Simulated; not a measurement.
# P_F in LiF (Fm-3m), charge +1, part 2 of 2

Wanted: the geometry of P_F at charge +1 in LiF (Fm-3m), and the states that it brings. We take a cell of 54 host atoms with 1 F taken out and 1 P put in.

Plane-wave PAW DFT, PBEsol; relaxation and single points of a defect supercell at fixed charge in a uniform background.

So far: Set-up; Geometry, PBEsol.

## (3) Single point on the relaxed structure

Level of this step: plane-wave PAW DFT, PBEsol; single point of a charged defect supercell on the structure relaxed with PBEsol; PAW set soft_1.

The relaxed structure is kept and the sampling changed to a 2×2×2 shifted mesh. This run also reports how far each state near the gap is spread, and the spin density at the nuclei.

The sampling is now a 2×2×2 shifted mesh.

qp1_M3.point/input.yaml reads:

```yaml
crystal:
  checkpoint: "../qp1_M3.relax.run"
  host: checkpoint
total_charge: 1
basis:
  ecutwfc: 420
  xc_grid: 2
hamiltonian:
  xc: pbesol
  pseudopotentials: { kind: paw, paw: { folder: soft_1 }, xc_functional: pbe }
kpoints:
  mp_grid: { grid: [2, 2, 2], shift: [0.5, 0.5, 0.5] }
magnetization:
  spin_polarized: true
  initial_magnetization: 3
  spin_locking: { lock_magnetization: hard }
scf:
  occupations: { method: fermi_dirac, width: 0.01 }
  max_iter: 100
output:
  forces: true
  eigenvalues: true
  charged_corrections:
    epsilon: 2.09
    static_epsilon: 9.46
    defect_position: [0.5, 0.5, 0.5]
  eigenstates: { localisation: true }
  populations: true
  efg: {}
checkpoint:
  read: "../qp1_M3.relax.run"
  write: "../qp1_M3.point.run"
  compress: false
  write_wavefunctions: false
  write_every: 100000
```

The run is started by

```console
$ dft run input.yaml --threads 4 --pin off --max-ram 7536MiB --backend cpu --events-out ev --progress --plain --runs-dir out
```

Numbers of over 12 decimals in the logs are rounded to 6 here.

Log:

```text
[...]
crystal.checkpoint: the structure is that of <dir>, a `relax` run, at its step 6: its result, under pbesol at a charge of 1 e; 54 atoms read, 0 with a starting moment; crystal.structure_sha256 for this input is
[...]
Crystal: 54 atoms, lattice volume = 434.138 Å³
Basis set: ecut = 420 eV, 8441 PW (Γ), exchange–correlation on 120×120×120 points (8 copies of the dense FFT grid, shifted against one another)
Bands: 189, of which v1, the nominal top of the filled ones, is band 134 counted from 1 (133 counted from 0)
Symmetry: 1 space group operations
[...]
k-points: 4 of 8 (time reversal used)
[...]
Stability of the state it starts from, as read at its close in the collinear treatment: not read negative (Ritz values of 1 − χ₀K, real part plus size of imaginary part, from 1.0 to 1.2, by its mixing steps under no symmetry); [...]
Starting moments: Σ|m| = 3 μB on 54 of 54 sites; this step starts from the density that it was given
[...]
iter 1 solved again at ethr=1.15e-6 eV; its pass at ethr=3.10e-3 eV (dr2=3.07e-3 eV) is discarded
[...]
SCF iter   7: F=-27114.223015 eV  HF=-27114.223015 eV  |F-HF|=1.15e-9  |Δ(HF+E_count)|=   1.58e-8  Δρ=6.15e-7 (↑6.15e-7 ↓5.39e-7)  dr2=3.46e-9  dr2_m=1.49e-10  M=3.000 μB ∫|m|=3.049 μB  ethr=1.26e-11  ⟨swp⟩=3.0  Hψ=2985  notcnv=0
SCF 1 converged in 7 iterations: F = -27114.223015 eV  dr2 = 3.46e-9
[...]
SCF converged after 7 iterations
[...]
Magnetization: 3.0000 μB (135.0000 up, 132.0000 down)
Absolute magnetization: 3.0475 μB (∫|ρ↑−ρ↓|, with the PAW one-centre terms)
[...]
Per-site moments (μB) at R_I (Å): [(5.994224529995463e-5, 0.799264), (0.00060614, 0.823731), (0.000524834, 0.821346), [... 51 left out ...]
Free energy (F): -27114.223015 eV
[...]
Internal energy: -27114.223015 eV  (E = F + TS)
E sigma→0 (E₀):  -27114.223015 eV
Fermi energy:    4.576612 (↑ 7.290174, ↓ 3.343972) eV
[...]
--- Forces (eV/Å), atoms counted from 1 ---
  atom   1  Li     0.00180451     0.00083230    -0.00091478
  atom   2  F     -0.00062864     0.00220361     0.00081891
  [... 7 atoms left out ...]
  atom  10  F      0.00030798     0.00763224     0.00660027
  [... 11 atoms left out ...]
  atom  22  F      0.00782724     0.00141004     0.00542257
  [... 3 atoms left out ...]
  atom  26  F      0.00686487     0.00668277    -0.00079772
  [... 1 atom left out ...]
  atom  28  P      0.00503388     0.00369105     0.00057108
  atom  29  Li     0.00722726     0.00617415    -0.00896600
  [... 3 atoms left out ...]
  atom  33  Li     0.01004181    -0.01027047     0.00998197
  [... 1 atom left out ...]
  atom  35  Li     0.00601858    -0.01387090    -0.01425464
  [... 9 atoms left out ...]
  atom  45  Li    -0.00758513     0.00777226     0.01162733
  [... 1 atom left out ...]
  atom  47  Li    -0.01244176     0.00680831    -0.01033230
  [... 3 atoms left out ...]
  atom  51  Li    -0.01191017    -0.01245029     0.00810773
  [... 3 atoms left out ...]
  max |Σ_I F_I| component: 2.98e-7 eV/Å
--- PAW observables at the nuclei: V_zz in 10²¹ V/m², potentials from the cell's mean, atoms counted from 1 ---
  [... 18 lines on atoms farther from the defect left out ...]
  atom  10  F  V_zz =    -0.921750   η = 0.4026   by run symmetry: allowed
            electrostatic potential = -734.965966 V   contact ρ = 3115.338710 e/Å³   contact ρ_s (e/Å³): all electrons +0.274350, valence +0.353954
  [... 22 lines on atoms farther from the defect left out ...]
  atom  22  F  V_zz =    -0.922372   η = 0.3995   by run symmetry: allowed
[...]
atom  26  F  V_zz =    -0.924394   η = 0.3981   by run symmetry: allowed
[...]
atom  28  P  V_zz =    +0.005888   η = 0.3179   by run symmetry: allowed
[...]
atom  29  Li V_zz =    +0.019648   η = 0.0125   by run symmetry: allowed
[...]
atom  33  Li V_zz =    +0.019890   η = 0.0080   by run symmetry: allowed
[...]
atom  35  Li V_zz =    +0.019747   η = 0.0293   by run symmetry: allowed
[...]
atom  45  Li V_zz =    +0.019517   η = 0.0247   by run symmetry: allowed
[...]
atom  47  Li V_zz =    +0.019547   η = 0.0165   by run symmetry: allowed
[...]
atom  51  Li V_zz =    +0.019668   η = 0.0202   by run symmetry: allowed
[...]
--- Charged-cell corrections in eV (Makov–Payne, q = +1.000 e, ε = 2.090 of the electrons, 9.460 with the ions) ---
[...]
E_corr1          = +1.314032  (monopole, q²α_M/2εL)
  F Makov-Payne    = n/a  (the rows are of the electrons' constant alone; dft place-levels tells what screens the charge)
[...]
--- Band table (eV; the first three rows and the last of 8) ---
[...]
[... further k-points left out ...]
--- Löwdin populations: 54 sites ---
  site symbol       q [e]    m [muB]
     0     Li      2.2164     0.0004
     1      F      7.7153     0.0007
  [... 7 atoms left out ...]
     9      F      7.6973     0.0338
  [... 11 atoms left out ...]
    21      F      7.6973     0.0338
  [... 3 atoms left out ...]
    25      F      7.6972     0.0339
  [... 1 atom left out ...]
    27      P      5.0271     2.5123
    28     Li      2.2358     0.0083
  [... 3 atoms left out ...]
    32     Li      2.2358     0.0083
  [... 1 atom left out ...]
    34     Li      2.2357     0.0083
  [... 9 atoms left out ...]
    44     Li      2.2358     0.0083
  [... 1 atom left out ...]
    46     Li      2.2357     0.0083
  [... 3 atoms left out ...]
    50     Li      2.2358     0.0083
  [... 3 atoms left out ...]
  spilling = 0.005928 (of n_electrons = 267.000000)
```

Elapsed: 61 s, on 4 threads of Arm Neoverse V1, shared host; peak memory 2 GiB.

Under PBEsol at a 2×2×2 shifted mesh the largest force component on this structure is 0.02 eV/Å.

From eigenstates.tsv, first k-point; energies on the run's zero. The participation number counts the atoms that a state is spread over, of 54; bands count from 0.

```tsv
spin	band	energy (eV)	occupation	participation	largest share on	share
down	126	1.155	1.00	16.1	F4	0.12
down	127	1.155	1.00	16.1	F20	0.12
down	128	1.176	1.00	17.6	F2	0.10
down	129	1.176	1.00	17.6	F2	0.10
down	130	1.237	1.00	25.1	F36	0.06
down	131	1.237	1.00	25.1	F48	0.07
down	132	5.515	0.00	2.8	P28	0.59
down	133	5.607	0.00	2.8	P28	0.58
down	134	5.608	0.00	2.8	P28	0.58
down	135	10.888	0.00	52.5	Li11	0.02
down	136	11.679	0.00	44.8	P28	0.04
up	129	1.145	1.00	19.4	F2	0.10
up	130	1.216	1.00	22.9	F52	0.08
up	131	1.216	1.00	22.9	F48	0.08
up	132	3.600	1.00	3.0	P28	0.56
up	133	3.714	1.00	3.1	P28	0.55
up	134	3.714	1.00	3.1	P28	0.55
up	135	10.860	0.00	52.7	Li5	0.02
up	136	11.437	0.00	34.9	P28	0.10
up	137	11.642	0.00	28.5	P28	0.12
up	138	11.643	0.00	28.5	P28	0.12
up	139	11.880	0.00	46.3	Li15	0.03
```

Under PBEsol at the first k-point of a 2×2×2 shifted mesh, the highest filled state is spin up, spread over 3 of 54 atoms, and the lowest empty one, 1.80 eV above it, is spin down, spread over 3 of 54 atoms.

Valence electrons by atom (Löwdin), nearest atoms first, with the excess over far atoms of the same element, which can also hold differences between inequivalent host sites (the log counts sites from 0):

```tsv
atom	distance from the centre (Å)	electrons	excess
P28	0.00	5.027	-
Li45	2.32	2.236	0.019
Li51	2.32	2.236	0.019
Li33	2.32	2.236	0.019
Li47	2.32	2.236	0.019
Li29	2.32	2.236	0.019
Li35	2.32	2.236	0.019
F26	2.84	7.697	-0.020
```

The largest moments in the atoms' spheres: P28 1.25, F26 0.04, F22 0.04, F44 0.04, F32 0.04, F10 0.04 μB.

Contact couplings A = (2/3) μ0 ge μB gN μN ρs / (2S h), for each element's most abundant magnetic isotope:

```tsv
atom	isotope	distance from the centre (Å)	contact spin density (e/Å³)	A (MHz)
F26	19F	2.84	0.275	57.2
F22	19F	2.84	0.275	57.1
F10	19F	2.84	0.274	57.0
F32	19F	2.85	0.273	56.8
F44	19F	2.85	0.273	56.7
F16	19F	2.85	0.272	56.5
F40	19F	2.85	0.272	56.4
F34	19F	2.85	0.271	56.4
F46	19F	2.85	0.271	56.4
F12	19F	2.85	0.271	56.3
```

From the caveats of place-levels on the PBEsol run of this state at a 2×2×2 shifted mesh, each cut to its opening words:

- charge +1 (3 μB): its alignment with the host at atomic sites is doubtful: the cell is too small to show whether the defect's potential has decayed: take a larger one

## (4) Outcome

```
charge                                                                 : +1
total moment                                                           : 3.00 μB, locked in the input
energy gained in the first finished relaxation of this state as set up : 3.59 eV, from the randomly displaced start
largest displacement from the ideal sites                              : 0.32 Å
neighbours of P28                                                      : Li 2.32, Li 2.32, Li 2.32, Li 2.32, Li 2.32, Li 2.32 Å
correction by place-levels, image charge and alignment (PBEsol)        : 0.61 eV
move of P28 off its site                                               : 0.00 Å
highest filled state at the first k-point                              : spin up, spread over 3 of 54 atoms
lowest empty state at the first k-point                                : 1.80 eV above it, spin down, spread over 3 of 54 atoms
largest contact hyperfine coupling                                     : 57 MHz (19F, F26)
```

What this shows: At charge +1 the cell relaxes by 3.59 eV from its start (a figure that depends in part on that start) in its first finished relaxation; after the last one (PBEsol) atoms stand up to 0.32 Å from the ideal sites; at the first k-point the highest filled state is spread over 3 of 54 atoms and the lowest empty one lies 1.80 eV above it. place-levels (PBEsol) holds charge +1 at 3 μB (lowest) and 1 μB (0.52 eV over the lowest), and puts (+1/0) at 3.94 eV above the valence top, with a gap of 9.06 eV. The energy fell by 3.586 eV from the randomly displaced start; against the sites as typed, Li45 ends farthest off, by 0.32 Å, once the mean shift is taken out. Against a neutral run at the same places, place-levels reads the difference in charge as narrow (0.84 Å where it is widest against the cell, wide from 1.20 Å); the carrier so read can be that of either run. What this leaves open: the images are only 8.5 Å apart; PBEsol makes the gap too small and tends to spread out bound carriers.

[Logs are printed without paths, hosts, clocks, repeated set-up lines and the standing remarks that a program may print on its own settings, such as how far it seeks lower states.]

[Hosts, paths, dates, database ids (printed as entryN), source tags and the programs' standing remarks are cut or masked in the printed files.]

[A defect's name tells the site on which it was built; relaxed atoms can leave that site.]

[For some hosts the program warned that the k-mesh of the response run may be too coarse for force constants and the static dielectric constant; such warnings are not shown here.]
